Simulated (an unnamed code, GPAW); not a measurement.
## Energy-loss spectra of Li3SCl (model structure) at finite momentum

What would EELS show for Li3SCl (model structure) at finite q? The cell was made here by substitution or stacking, whether or not such a phase is known. It was built so: All Br replaced by Cl and O replaced by S in the Pm-3m structure of Li3BrO. The cell is first relaxed with the unnamed code.

Program: GPAW 26.7.0. Level of theory: DFT, PBE, plane-wave PAW (GPAW data sets), scalar-relativistic, RPA, finite momentum transfer. Results are calculated unless marked as measured.

### 1. Starting point

The structure is cubic, space group Pm-3m (No. 221). The conventional cell has a = 4.190 Å, b = 4.190 Å, c = 4.190 Å, α = 90.00°, β = 90.00°, γ = 90.00°. Cl has 12 Li at 2.96 Å nearest. Nearest to S lie 6 Li at 2.10 Å. Nearest to Li lie 2 S at 2.10 Å and 4 Cl at 2.96 Å and 8 Li at 2.96 Å. All Br replaced by Cl and O replaced by S in the Pm-3m structure of Li3BrO. Farther neighbours and most contacts between anions are not listed.

### 2. Relaxation

The structure was built or cut out here, so it is relaxed before any spectrum is computed.

This step: DFT, PBE, plane-wave PAW, default files, scalar-relativistic, relaxation (unnamed code).

Input file input.yaml:

```yaml
crystal:
  lattice:
    - [4.19048842, 0.0, 0.0]
    - [0.0, 4.19048842, 0.0]
    - [0.0, 0.0, 4.19048842]
  atoms:
    - { symbol: Cl, position: [0.5, 0.5, 0.5] }
    - { symbol: S, position: [0.0, 0.0, 0.0] }
    - { symbol: Li, position: [0.0, 0.0, 0.5] }
    - { symbol: Li, position: [0.0, 0.5, 0.0] }
    - { symbol: Li, position: [0.5, 0.0, 0.0] }
kpoints:
  mp_grid: { grid: [5, 5, 5] }
scf:
  occupations: { method: fermi_dirac, width: 0.05 }
hamiltonian:
  xc: pbe
output:
  forces: true
  stress: true
relax:
  f_tol: 0.02
  max_steps: 50
  cell: {}
```

Launch:

```console
dft run input.yaml --threads 1 --pin off --max-ram 4096MiB --backend cpu --events-out ev --progress --plain --runs-dir out
```

Numbers of over 12 decimals in the logs are rounded to 6 here.

The log of the run:

```text
Engine: dft, aarch64-unknown-linux-gnu
Pseudopotentials: kind: paw
Pseudopotential: Cl, paw, valence charge 7, recommended cutoff 420 eV (normal), Cl.paw
Pseudopotential: S, paw, valence charge 6, recommended cutoff 420 eV (normal), S.paw
Pseudopotential: Li, paw, valence charge 3, recommended cutoff 420 eV (normal), Li.paw
Functional definition: PBE
  parameter kappa = 0.804
[...]
F+E_penalty+E_count = -2602.49232380 eV   max|allowed force component| = 4.884e-30 eV/Å   (the final SCF, on the basis selected at the relaxed cell)
  cell:  # Å, volume = 96.7965 Å³
    - [4.591485, 0, 0]
    - [0, 4.591485, 0]
    - [0, 0, 4.591485]
  atoms:
    - { symbol: Cl, position: [0.500000, 0.500000, 0.500000] }
    - { symbol: S, position: [0, 0, 0] }
    - { symbol: Li, position: [0, 0, 0.500000] }
    - { symbol: Li, position: [0, 0.500000, 0] }
    - { symbol: Li, position: [0.500000, 0, 0] }
[key lines of the parts left out:]
SCF converged after 5 iterations
Free energy (F): -2602.492324 eV
Fermi energy:    2.906118 eV
P = ⅓ Tr σ = 0.0021 GPa (0.021 kbar)
```

Elapsed: 6.2 s, on 1 thread of Arm Neoverse V2, shared host; peak memory 0.32 GiB.

Step by step:

| step | energy less that of the first step (eV) | largest force component (eV/Å) | pressure (GPa) | volume (Å³) |
| --- | --- | --- | --- | --- |
| 1 | 0.0000 | 0.0000 | 13.50 | 73.59 |
| 2 | -0.5583 | 0.0000 | 5.85 | 83.17 |
| 3 | -0.7571 | 0.0000 | 1.45 | 92.34 |
| 4 | -0.7750 | 0.0000 | 0.25 | 95.80 |
| 5 | -0.7756 | 0.0000 | 0.00 | 96.61 |
| 6* | -0.7782 | 0.0000 | 0.06 | 96.61 |
| 7 | -0.7782 | 0.0000 | 0.00 | 96.80 |
| 8* | -0.7782 | 0.0000 | 0.00 | 96.80 |

Relaxation steps marked * repeat the geometry before them on a plane-wave basis chosen anew for their cell, so energy and pressure can jump there.

Forces are held to the 48 operations that the run works with; a distortion that breaks them can't arise in this run.

```
conventional cell, symmetrised  before  after   change
                         a (Å)   4.190  4.591   +9.6 %
                         b (Å)   4.190  4.591   +9.6 %
                         c (Å)   4.190  4.591   +9.6 %
              volume (Å³/atom)   14.72  19.36  +31.5 %
```

Final coordinates:

```xyz
5
Lattice="4.5915 0.0000 0.0000 0.0000 4.5915 0.0000 0.0000 0.0000 4.5915" Properties=species:S:1:pos:R:3 pbc="T T T"
Cl    2.2957    2.2957    2.2957
S     0.0000    0.0000    0.0000
Li    0.0000    0.0000    2.2957
Li    0.0000    2.2957    0.0000
Li    2.2957    0.0000    0.0000
```

The relaxation ends with a pressure of 0.00 GPa.

### 3. Ground state

The self-consistent density comes first; it also tells whether there is a gap, which decides the occupations and the need for a Drude term.

This step: DFT, PBE, plane-wave PAW (GPAW data sets), scalar-relativistic, ground state (GPAW 26.7.0).

Input file gs.py:

```python
from ase import Atoms
from ase.dft.bandgap import bandgap
from gpaw import GPAW, PW, FermiDirac

atoms = Atoms(['Cl', 'S', 'Li', 'Li', 'Li'],
              cell=[[4.591485194600, 0.000000000000, 0.000000000000],
                    [0.000000000000, 4.591485194600, 0.000000000000],
                    [0.000000000000, 0.000000000000, 4.591485194600]],
              scaled_positions=[[0.500000000000, 0.500000000000, 0.500000000000],
                                [1.000000000000, 0.000000000000, 0.000000000000],
                                [0.000000000000, 0.000000000000, 0.500000000000],
                                [0.000000000000, 0.500000000000, 1.000000000000],
                                [0.500000000000, 0.000000000000, 1.000000000000]],
              pbc=[True, True, True])
atoms.calc = GPAW(mode=PW(500), xc='PBE', kpts={'size': (5, 5, 5), 'gamma': True},
                  occupations=FermiDirac(0.05), maxiter=150, txt='gs.txt')
print('energy (eV)', atoms.get_potential_energy())
print('Fermi level (eV)', atoms.calc.get_fermi_level())
print('valence electrons', atoms.calc.get_number_of_electrons())
print('gap (eV)', bandgap(atoms.calc, output=None)[0])
print('direct gap (eV)', bandgap(atoms.calc, direct=True, output=None)[0])
atoms.calc.write('gs.gpw')
```

Launch:

```console
OMP_NUM_THREADS=1 python gs.py
```

The log of the run:

```text
__  _  _
 | _ |_)|_||  |
 |__||  | ||/\| - 26.7.0

Versions:
  Python: 3.12.14
  ASE:    3.29.0
  Numpy:  2.5.5
  Scipy:  1.18.1
  Libxc:  7.0.0

Input parameters:
  mode=PW(ecut=500.0),
  kpts=MonkhorstPack(size=(5, 5, 5), gamma=True),
  maxiter=150,
  occupations=Occupations(name='fermi-dirac', width=0.05, fixmagmom=False),
  xc=XC(name='PBE')

Diagonalizing LCAO Hamiltonian
Converting LCAO to pw mode
[...]
|         12 |        10.312 |     0.000 |
|         13 |        10.312 |     0.000 |

Gap: 4.152 eV
Transition (v -> c):
  (s=0, k=7, n=7, [0.40, 0.40, 0.00]) -> (s=0, k=0, n=8, [0.00, 0.00, 0.00])
Direct/indirect transitions are different
Direct gap: 4.454 eV
Transition at: (s=0, k=0, n=7, [0.00, 0.00, 0.00])

--- standard output ---
energy (eV) -18.431205
Fermi level (eV) 1.640771
valence electrons 16.0
gap (eV) 4.151747
direct gap (eV) 4.454471
[key lines of the parts left out:]
Converged in 9 steps
Free energy:     -18.431205
dipole moment: (-19.962905, -19.962905, -19.962905)  # |e|*Ang
```

This step gave:

- energy: -18.43 eV
- Fermi energy: 1.641 eV
- gap on the k-mesh: 4.152 eV
- direct gap on the mesh: 4.454 eV
- electrons: 16

There is a gap, 4.15 eV on this mesh (points off the mesh can give less).

### 4. Bands for the response

The response needs many more empty bands than the density does.

This step: DFT, PBE, plane-wave PAW (GPAW data sets), scalar-relativistic, bands at fixed density (GPAW 26.7.0).

Input file nscf.py:

```python
from ase.dft.bandgap import bandgap
from gpaw import GPAW, FermiDirac

calc = GPAW('gs.gpw').fixed_density(kpts={'size': (7, 7, 7), 'gamma': True}, nbands=47, convergence={'bands': 41},
                                    occupations=FermiDirac(0.001), txt='nscf.txt')
print('gap (eV)', bandgap(calc, output=None)[0])
print('direct gap (eV)', bandgap(calc, direct=True, output=None)[0])
print('top band over the Fermi level (eV)', min(calc.get_eigenvalues(kpt=k)[40] for k in range(len(calc.get_ibz_k_points()))) - calc.get_fermi_level())
calc.write('full.gpw', mode='all')
```

Launch:

```console
OMP_NUM_THREADS=1 python nscf.py
```

The log of the run:

```text
Diagonalizing LCAO Hamiltonian
Converting LCAO to pw mode
convergence criteria:
- Maximum integral of absolute [eigenst]ate change: 4e-08 eV^2 / valence electron
maximum number of iterations: 150

SCF iterations
|iter     |      energy | eigst |  dens |
|iter:   1||             | +3.56 |       |
|iter:   2||             | +2.27 |       |
|iter:   3||             | +1.29 |       |
[...]
|iter:  12||             | -6.41 |       |
|iter:  13||             | -7.07 |       |
|iter:  14||             | -7.68c|       |
SCF steps: 14
  __  _  _
 | _ |_)|_||  |
 |__||  | ||/\| - 26.7.0

Versions:
  Python: 3.12.14
  ASE:    3.29.0
  Numpy:  2.5.5
  Scipy:  1.18.1
  Libxc:  7.0.0

Input parameters:
  mode=PW(ecut=500.0),
  convergence={'bands': 41},
  gpts=array([24, 24, 24]),
  kpts=MonkhorstPack(size=(7, 7, 7), gamma=True),
  maxiter=150,
  nbands=47,
  occupations=Occupations(name='fermi-dirac', width=0.001, fixmagmom=False),
  parallel={},
  xc=XC(name='PBE')

--- standard output ---
gap (eV) 4.133923
direct gap (eV) 4.342654
top band over the Fermi level (eV) 22.895195
```

Read-outs, printed or worked out from the files:

| Quantity | Value |
| --- | --- |
| gap on the k-mesh | 4.134 eV |
| direct gap on the mesh | 4.343 eV |

### 5. Loss at finite momentum

At finite momentum transfer the loss function −Im 1/ε shows plasmons and single-particle transitions.

This step: DFT, PBE, plane-wave PAW (GPAW data sets), scalar-relativistic, RPA, finite momentum transfer (GPAW 26.7.0).

Input file eels.py:

```python
import numpy as np
from gpaw.response.df import DielectricFunction

df = DielectricFunction('full.gpw', frequencies={'type': 'nonlinear', 'domega0': 0.03, 'omega2': 8},
                        ecut=60,
                        eta=0.15,
                        nbands=41,
                        txt='df.txt')
for i, q_c in enumerate([[0.1428571429, 0.0000000000, 0.0000000000], [0.2857142857, 0.0000000000, 0.0000000000], [0.5714285714, 0.0000000000, 0.0000000000]]):
    df.get_eels_spectrum(xc='RPA', q_c=np.array(q_c), filename=f'eels_{i}.csv')
```

Launch:

```console
OMP_NUM_THREADS=1 python eels.py
```

The log of the run:

```text
Using integrator: PointIntegrator
NonLinearFrequencyDescriptor(from 0.000 to 40.239 eV, 436 points)
Nonperiodic BCs:  [False False False]
Using integrator: PointIntegrator
NonLinearFrequencyDescriptor(from 0.000 to 40.239 eV, 436 points)
Nonperiodic BCs:  [False False False]

Calculating chi0 body with:
    Ground state adapter containing:
    Number of spins: 1
    Number of kpoints: 343
    Number of irreducible kpoints: 20
    Number of completely occupied states: 8
    Number of partially occupied states: 8

    Linear response parametrization:
    q_c: [0.1428571429, 0.0, 0.0]
    Number of frequency points: 436
    Planewave cutoff: 60.0
    Number of bands: 41
    Number of planewaves: 90
    Broadening (eta): 0.15

Integrating chi0 body.

Symmetries of q_c:
    Direct symmetries (Uq -> q): 8
    Indirect symmetries (TUq -> q): 0
In total 8 allowed symmetries.

70 groups of equivalent kpoints. 79.591837% reduction.

Integral kind: spectral function
```

Numbers from this step:

* centre of weight of the strongest loss peak in the window: 15.25 eV

The loss function −Im 1/ε(q,E) has structure finer than the step of the table below, so its rows give means over 1 eV, whole bins alone (the curve runs from 0 to 22.9 eV). Peaks (eV: height): q = 0.20 Å⁻¹ 11.4: 0.757, 15.6: 1.47, 20.4: 0.984; q = 0.39 Å⁻¹ 11.6: 0.710, 15.4: 1.21, 18.9: 0.867, 20.2: 1.02; q = 0.78 Å⁻¹ 10.4: 0.698, 14.7: 0.861, 18.9: 0.848, 20.3: 0.990.

The momentum lies along (1.00, 0.00, 0.00); shown as far as the bands summed reach, 23 eV. The loss function −Im 1/ε(q,E) by energy loss; means over each step:

```csv
energy loss (eV),q = 0.20 Å⁻¹,q = 0.39 Å⁻¹,q = 0.78 Å⁻¹
1,0.00133,0.00126,0.00104
2,0.00294,0.00276,0.00225
3,0.00544,0.00502,0.00395
4,0.0155,0.0115,0.00724
5,0.0729,0.0635,0.0336
6,0.205,0.187,0.125
7,0.187,0.170,0.165
8,0.248,0.251,0.205
9,0.422,0.398,0.377
10,0.510,0.566,0.591
11,0.606,0.624,0.627
12,0.646,0.632,0.559
13,0.753,0.672,0.510
14,0.953,0.875,0.660
15,1.19,1.09,0.797
16,1.17,0.993,0.609
17,0.847,0.807,0.599
18,0.697,0.708,0.685
19,0.743,0.798,0.802
20,0.920,0.926,0.879
21,0.904,0.937,0.944
22,0.667,0.690,0.740
```

### 6. Results

```yaml
centre_of_weight_of_the_strongest_loss_peak_in_the_window: 15.2 eV
```

**Reading.** At q = 0.20 Å⁻¹ the loss function has distinct maxima near 11.4 eV, 14.7 eV, 15.6 eV and 20.4 eV. Heights and fine structure depend on the k-mesh and the broadening typed. The window ends at 23 eV, and stronger loss can lie above it. Excitons are missing, and the PBE gap shifts the onset of loss.

[Machine, clock and banner lines and Python warnings are left out of the logs.]

[Logs are printed without paths, hosts, clocks, repeated set-up lines and the standing remarks that a program may print on its own settings, such as how far it seeks lower states.]

[Hosts, paths, dates, database ids (printed as entryN), source tags and the programs' standing remarks are cut or masked in the printed files.]
